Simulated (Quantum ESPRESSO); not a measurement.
## How volume moves the moments of CrCuO2

Aim: follow moments and order energies of CrCuO2 with volume.

Main program and level: Quantum ESPRESSO 7.5; PBEsol with U = 3.5 eV on Cr d and U = 6 eV on Cu d (ortho-atomic projectors); plane waves with GBRV 1.5 PBEsol potentials, no spin-orbit coupling.

**1. Starting point**

The structure is trigonal, space group R-3m (No. 166). The conventional cell has a = 2.973 Å, b = 2.973 Å, c = 17.100 Å, α = 90.00°, β = 90.00°, γ = 120.00°. Nearest to Cr lie 6 O at 1.99 Å. Nearest to Cu lie 2 O at 1.85 Å. Nearest to O lie 1 Cu at 1.85 Å and 3 Cr at 1.99 Å. Farther neighbours and most contacts between anions are not listed.

The cell comes from the Crystallography Open Database.

**2. Volume 0.94, ferro ++**

All lengths scale alike; the factor is that of the volume. Atoms keep their fractional places. Seeded atoms are those given a starting moment.

Contents of pw.in:

```
&CONTROL
  calculation = 'scf'
  prefix = 'pwscf'
  outdir = './tmp'
  pseudo_dir = './pseudo'
  disk_io = 'nowf'
  tprnfor = .true.
  tstress = .true.
/
&SYSTEM
  ibrav = 0
  nat = 4
  ntyp = 3
  ecutwfc = 40
  ecutrho = 280
  nbnd = 33
  occupations = 'smearing'
  smearing = 'fd'
  degauss = 0.00999582
  nspin = 2
  starting_magnetization(1) = 0.2143
  starting_magnetization(2) = 0.0526
  starting_magnetization(3) = 0
/
&ELECTRONS
  conv_thr = 8d-09
  electron_maxstep = 150
  mixing_beta = 0.3
/
ATOMIC_SPECIES
Cr     51.9961 cr_pbesol_v1.5.uspp.F.UPF
Cu     63.5460 cu_pbesol_v1.2.uspp.F.UPF
O      15.9990 o_pbesol_v1.2.uspp.F.UPF
CELL_PARAMETERS bohr
   2.7521039036    1.5889279296   10.5515519275
  -2.7521039036    1.5889279296   10.5515519275
   0.0000000000   -3.1778558592   10.5515519275
ATOMIC_POSITIONS crystal
Cr      0.5000000000    0.5000000000    0.5000000000
Cu      0.0000000000    0.0000000000    0.0000000000
O       0.1079200000    0.1079200000    0.1079200000
O       0.8920800000    0.8920800000    0.8920800000
K_POINTS automatic
8 8 8 0 0 0
HUBBARD {ortho-atomic}
U Cr-3d 3.5000
U Cu-3d 6.0000
```

The run is started by

```console
$ OMP_NUM_THREADS=1 mpirun -n 2 pw.x -nk 2 -in pw.in > pw.out
```

Output:

```text
Program PWSCF v.7.5 starts

     Message from routine setup:
     using ibrav=0 with symmetry is DISCOURAGED, use correct ibrav instead

     K-points division:     npool     =       2
     Subspace diagonalization in iterative solution of the eigenvalue problem:

     bravais-lattice index     =            0
     lattice parameter (alat)  =      11.0197  a.u.
     unit-cell volume          =     276.8450 (a.u.)^3
     number of atoms/cell      =            4
     number of atomic types    =            3
     number of electrons       =        45.00
     number of Kohn-Sham states=           33
     kinetic-energy cutoff     =      40.0000  Ry
     charge density cutoff     =     280.0000  Ry
     scf convergence threshold =      8.0E-09
     mixing beta               =       0.3000
     number of iterations used =            8  plain     mixing
     Exchange-correlation= SLA  PW   PSX  PSC
                           (   1   4  10   8   0   0   0)
     Hubbard projectors: ortho-atomic
     Hubbard parameters of DFT+U (Dudarev formulation) in eV:
     U(Cr-3d) =  3.5000
     U(Cu-3d) =  6.0000

     Internal variables: lda_plus_u =T, lda_plus_u_kind = 0

     Internal variables: orbital_resolved =F, hub_pot_fix =F, apply_U = F

     celldm(1)=  11.019710  celldm(2)=   0.000000  celldm(3)=   0.000000
     celldm(4)=   0.000000  celldm(5)=   0.000000  celldm(6)=   0.000000

     crystal axes: (cart. coord. in units of alat)
               a(1) = (   0.249744   0.144190   0.957516 )
               a(2) = (  -0.249744   0.144190   0.957516 )
               a(3) = (   0.000000  -0.288379   0.957516 )

     reciprocal axes: (cart. coord. in units 2 pi/alat)
               b(1) = (  2.002052  1.155885  0.348123 )
               b(2) = ( -2.002052  1.155885  0.348123 )
               b(3) = ( -0.000000 -2.311771  0.348123 )

     PseudoPot. # 1 for Cr read from file:
     cr_pbesol_v1.5.uspp.F.UPF
     Pseudo is Ultrasoft + core correction, Zval = 14.0

     PseudoPot. # 2 for Cu read from file:
     cu_pbesol_v1.2.uspp.F.UPF
     Pseudo is Ultrasoft + core correction, Zval = 19.0

     PseudoPot. # 3 for O  read from file:
     o_pbesol_v1.2.uspp.F.UPF
     Pseudo is Ultrasoft + core correction, Zval =  6.0

     atomic species   valence    mass     pseudopotential
     Cr               14.00    51.99610     Cr( 1.00)
     Cu               19.00    63.54600     Cu( 1.00)
     O                 6.00    15.99900     O ( 1.00)

     Starting magnetic structure
     atomic species   magnetization
     Cr              0.214
     Cu              0.053
     O               0.000

     12 Sym. Ops., with inversion, found

   Cartesian axes

     site n.     atom                  positions (alat units)
         1        Cr     tau(   1) = (   0.0000000   0.0000000   1.4362744  )
         2        Cu     tau(   2) = (   0.0000000   0.0000000   0.0000000  )
         3        O      tau(   3) = (   0.0000000   0.0000000   0.3100055  )
         4        O      tau(   4) = (  -0.0000000  -0.0000000   2.5625433  )

     number of k points=    65  Fermi-Dirac smearing, width (Ry)=  0.0100
                       cart. coord. in units 2pi/alat
        k(    1) = (   0.0000000   0.0000000   0.0000000), wk =   0.0019531
        k(    2) = (  -0.0000000  -0.2889713   0.0435154), wk =   0.0117188
        k(    3) = (  -0.0000000  -0.5779426   0.0870307), wk =   0.0117188
        k(    4) = (  -0.0000000  -0.8669140   0.1305461), wk =   0.0117188
        k(    5) = (   0.0000000   1.1558853  -0.1740614), wk =   0.0058594
        [... 60 further k-points ...]

     Dense  grid:    21969 G-vectors     FFT dimensions: (  60,  60,  60)

     Smooth grid:     9445 G-vectors     FFT dimensions: (  45,  45,  45)

     Check: negative core charge=   -0.000006
     Generating pointlists ...
     new r_m :   0.1378 (alat units)  1.5188 (a.u.) for type    1
     new r_m :   0.1279 (alat units)  1.4092 (a.u.) for type    2
     new r_m :   0.1279 (alat units)  1.4092 (a.u.) for type    3

     Initial potential from superposition of free atoms

     starting charge      43.0000, renormalised to      45.0000

     negative rho (up, down):  6.887E-04 4.414E-04

     STARTING HUBBARD OCCUPATIONS:

     =================== HUBBARD OCCUPATIONS ===================
     ------------------------ ATOM    1 ------------------------
     Tr[ns(  1)] (up, down, total) =   3.40000  0.00000  3.40000
     Atomic magnetic moment for atom   1 =   3.40000
     [... lines left out ...]
     ------------------------ ATOM    2 ------------------------
     Tr[ns(  2)] (up, down, total) =   5.00000  3.00000  8.00000
     Atomic magnetic moment for atom   2 =   2.00000
     [... lines left out ...]
     Number of occupied Hubbard levels =   11.4000

     Atomic wfc used for Hubbard projectors are orthogonalized

     Starting wfcs are   31 randomized atomic wfcs +    2 random wfcs

     Self-consistent Calculation

     iteration #  1     ecut=    40.00 Ry     beta= 0.30
     Davidson diagonalization with overlap
     ethr =  1.00E-02,  avg # of iterations =  5.5

     =================== HUBBARD OCCUPATIONS ===================
     ------------------------ ATOM    1 ------------------------
     Tr[ns(  1)] (up, down, total) =   3.39139  0.39583  3.78722
     Atomic magnetic moment for atom   1 =   2.99557
     [... lines left out ...]
     ------------------------ ATOM    2 ------------------------
     Tr[ns(  2)] (up, down, total) =   4.52701  3.38751  7.91453
     Atomic magnetic moment for atom   2 =   1.13950
     [... lines left out ...]
     Number of occupied Hubbard levels =   11.7017

     negative rho (up, down):  2.412E-04 1.135E-03

     total energy              =    -641.63523135 Ry
     estimated scf accuracy    <       4.77054811 Ry

     total magnetization       =     4.03 Bohr mag/cell
     absolute magnetization    =     4.32 Bohr mag/cell

     iteration #  2     ecut=    40.00 Ry     beta= 0.30
     Davidson diagonalization with overlap
     ethr =  1.00E-02,  avg # of iterations =  2.4

     negative rho (up, down):  1.194E-04 1.433E-03

     total energy              =    -643.03565716 Ry
     estimated scf accuracy    <       1.88543981 Ry

     total magnetization       =     2.99 Bohr mag/cell
     absolute magnetization    =     3.15 Bohr mag/cell

     [... further iterations left out ...]

     iteration # 14     ecut=    40.00 Ry     beta= 0.30
     Davidson diagonalization with overlap
     ethr =  3.68E-10,  avg # of iterations =  2.4

     negative rho (up, down):  0.000E+00 3.999E-03

     total energy              =    -643.23589223 Ry
     estimated scf accuracy    <       0.00000009 Ry

     total magnetization       =     3.00 Bohr mag/cell
     absolute magnetization    =     3.14 Bohr mag/cell

     iteration # 15     ecut=    40.00 Ry     beta= 0.30
     Davidson diagonalization with overlap
     ethr =  2.01E-10,  avg # of iterations =  1.9

     negative rho (up, down):  0.000E+00 3.999E-03

     Magnetic moment per site  (integrated on atomic sphere of radius R)
     atom   1 (R=0.138)  charge= 10.8339  magn=  2.4415
     atom   2 (R=0.128)  charge= 16.1703  magn=  0.0011
     atom   3 (R=0.128)  charge=  5.0817  magn= -0.0204
     atom   4 (R=0.128)  charge=  5.0817  magn= -0.0204

     End of self-consistent calculation

     =================== HUBBARD OCCUPATIONS ===================
     ------------------------ ATOM    1 ------------------------
     Tr[ns(  1)] (up, down, total) =   3.59303  0.59055  4.18357
     Atomic magnetic moment for atom   1 =   3.00248
     [... lines left out ...]
     ------------------------ ATOM    2 ------------------------
     Tr[ns(  2)] (up, down, total) =   4.74684  4.75057  9.49742
     Atomic magnetic moment for atom   2 =  -0.00373
     [... lines left out ...]
     Number of occupied Hubbard levels =   13.6810

     Number of k-points >= 100: set verbosity='high' to print the bands.

     the Fermi energy is    12.9670 ev

!    total energy              =    -643.23589226 Ry
     estimated scf accuracy    <          3.5E-09 Ry
     smearing contrib. (-TS)   =      -0.00000710 Ry
     internal energy E=F+TS    =    -643.23588516 Ry

     The total energy is F=E-TS. E is the sum of the following terms:
     one-electron contribution =    -404.59738043 Ry
     hartree contribution      =     227.15542871 Ry
     xc contribution           =     -75.45349278 Ry
     ewald contribution        =    -390.56353517 Ry
     Hubbard energy            =       0.22309451 Ry

     total magnetization       =     3.00 Bohr mag/cell
     absolute magnetization    =     3.14 Bohr mag/cell

     convergence has been achieved in  15 iterations

     negative rho (up, down):  0.000E+00 3.999E-03

     Forces acting on atoms (cartesian axes, Ry/au):

     atom    1 type  1   force =     0.00000000   -0.00000000   -0.00000000
     atom    2 type  2   force =     0.00000000    0.00000000    0.00000000
     atom    3 type  3   force =     0.00000000    0.00000000   -0.00264448
     atom    4 type  3   force =    -0.00000000   -0.00000000    0.00264448

     Total force =     0.003740     Total SCF correction =     0.000068

     Computing stress (Cartesian axis) and pressure

     negative rho (up, down):  0.000E+00 3.999E-03
          total   stress  (Ry/bohr**3)                   (kbar)     P=      154.95
   0.00096139  -0.00000000  -0.00000000          141.43       -0.00       -0.00
  -0.00000000   0.00096139  -0.00000000           -0.00      141.43       -0.00
  -0.00000000  -0.00000000   0.00123729           -0.00       -0.00      182.01

=------------------------------------------------------------------------------=
   JOB DONE.
=------------------------------------------------------------------------------=
```

Run time: 3.2 min. Hardware: 2 MPI ranks of Intel Xeon 6975P-C (Granite Rapids), shared host; peak memory 0.38 GiB.

Spin moment in the atom's sphere by atom:

```csv
atom,spin moment in the atom's sphere (μB)
Cr1,2.44
Cu2,0.00
O3,-0.02
O4,-0.02
```

Numbers from this step:

- smearing term TS: 9.66e-5 eV
- pressure: 15.50 GPa
- magnetization: 3 μB
- absolute magnetization: 3.143 μB
- final state: ferromagnetic

The typed signs were not kept.

**3. Volume 0.94, ferri +-**

pw.in: that of step 2 with these lines changed.

```diff
@@ -15,3 +15,3 @@
   ecutrho = 280
-  nbnd = 33
+  nbnd = 32
   occupations = 'smearing'
@@ -21,3 +21,3 @@
   starting_magnetization(1) = 0.2143
-  starting_magnetization(2) = 0.0526
+  starting_magnetization(2) = -0.0526
   starting_magnetization(3) = 0
```

Output:

```text
     [... lines left out ...]
Program PWSCF v.7.5 starts
     [... lines left out ...]
     number of atoms/cell      =            4
     [... lines left out ...]
     number of electrons       =        45.00
     number of Kohn-Sham states=           32
     kinetic-energy cutoff     =      40.0000  Ry
     charge density cutoff     =     280.0000  Ry
     scf convergence threshold =      8.0E-09
     [... lines left out ...]
     12 Sym. Ops., with inversion, found
     [... lines left out ...]
     number of k points=    65  Fermi-Dirac smearing, width (Ry)=  0.0100
     [... lines left out ...]
     iteration # 15     ecut=    40.00 Ry     beta= 0.30
     [... lines left out ...]
     Magnetic moment per site  (integrated on atomic sphere of radius R)
     atom   1 (R=0.138)  charge= 10.8339  magn=  2.4416
     atom   2 (R=0.128)  charge= 16.1704  magn=  0.0011
     atom   3 (R=0.128)  charge=  5.0817  magn= -0.0204
     atom   4 (R=0.128)  charge=  5.0817  magn= -0.0204
     [... lines left out ...]
     Tr[ns(  1)] (up, down, total) =   3.59304  0.59052  4.18357
     [... lines left out ...]
     Tr[ns(  2)] (up, down, total) =   4.74684  4.75061  9.49745
     [... lines left out ...]
     the Fermi energy is    12.9669 ev
!    total energy              =    -643.23589226 Ry
     estimated scf accuracy    <          1.5E-09 Ry
     smearing contrib. (-TS)   =      -0.00000710 Ry
     [... lines left out ...]
     total magnetization       =     3.00 Bohr mag/cell
     absolute magnetization    =     3.14 Bohr mag/cell
     convergence has been achieved in  15 iterations
     [... lines left out ...]
     Total force =     0.003729     Total SCF correction =     0.000009
     [... lines left out ...]
          total   stress  (Ry/bohr**3)                   (kbar)     P=      156.39
     [... lines left out ...]
```

Run time: 3.1 min. Hardware: 2 MPI ranks; peak memory 0.37 GiB; 6.3 min of CPU time.

Spin moment in the atom's sphere by atom:

```csv
atom,spin moment in the atom's sphere (μB)
Cr1,2.44
Cu2,0.00
O3,-0.02
O4,-0.02
```

Read from the output:

```
smearing term TS       : 9.67e-5 eV
pressure               : 15.64 GPa
magnetization          : 3 μB
absolute magnetization : 3.143 μB
final state            : ferromagnetic
```

The typed signs were not kept.

**4. Volume 0.94, no spin polarisation**

pw.in: that of step 3 with these lines changed.

```diff
@@ -15,3 +15,3 @@
   ecutrho = 280
-  nbnd = 32
+  nbnd = 31
   occupations = 'smearing'
@@ -19,6 +19,2 @@
   degauss = 0.00999582
-  nspin = 2
-  starting_magnetization(1) = 0.2143
-  starting_magnetization(2) = -0.0526
-  starting_magnetization(3) = 0
 /
```

Output:

```text
     [... lines left out ...]
Program PWSCF v.7.5 starts
     [... lines left out ...]
     number of atoms/cell      =            4
     [... lines left out ...]
     number of electrons       =        45.00
     number of Kohn-Sham states=           31
     kinetic-energy cutoff     =      40.0000  Ry
     charge density cutoff     =     280.0000  Ry
     scf convergence threshold =      8.0E-09
     [... lines left out ...]
     12 Sym. Ops., with inversion, found
     [... lines left out ...]
     number of k points=    65  Fermi-Dirac smearing, width (Ry)=  0.0100
     [... lines left out ...]
     iteration # 15     ecut=    40.00 Ry     beta= 0.30
     [... lines left out ...]
     Tr[ns(  1)] =   4.31742
     [... lines left out ...]
     Tr[ns(  2)] =   9.49084
     [... lines left out ...]
     the Fermi energy is    12.7916 ev
!    total energy              =    -643.00233927 Ry
     estimated scf accuracy    <          3.3E-09 Ry
     smearing contrib. (-TS)   =      -0.02031547 Ry
     [... lines left out ...]
     convergence has been achieved in  15 iterations
     [... lines left out ...]
     Total force =     0.013308     Total SCF correction =     0.000037
     [... lines left out ...]
          total   stress  (Ry/bohr**3)                   (kbar)     P=       48.73
     [... lines left out ...]
```

Wall time 90 s (2 MPI ranks); peak memory 0.27 GiB.

Numbers from this step:

```
smearing term TS : 0.2764 eV
pressure         : 4.873 GPa
final state      : non-magnetic (no spin polarisation)
```

[end of part 1 of 2]

[Logs and program files are shortened in this print: banners, set-up blocks, solver, clock and traceback lines can be left out without a mark of their own.]

[Logs are printed without paths, hosts, clocks, repeated set-up lines and the standing remarks that a program may print on its own settings, such as how far it seeks lower states.]

[Hosts, paths, dates, database ids (printed as entryN), source tags and the programs' standing remarks are cut or masked in the printed files.]

[Where a cell is said to come from a database of computed structures, the database is the Materials Project.]
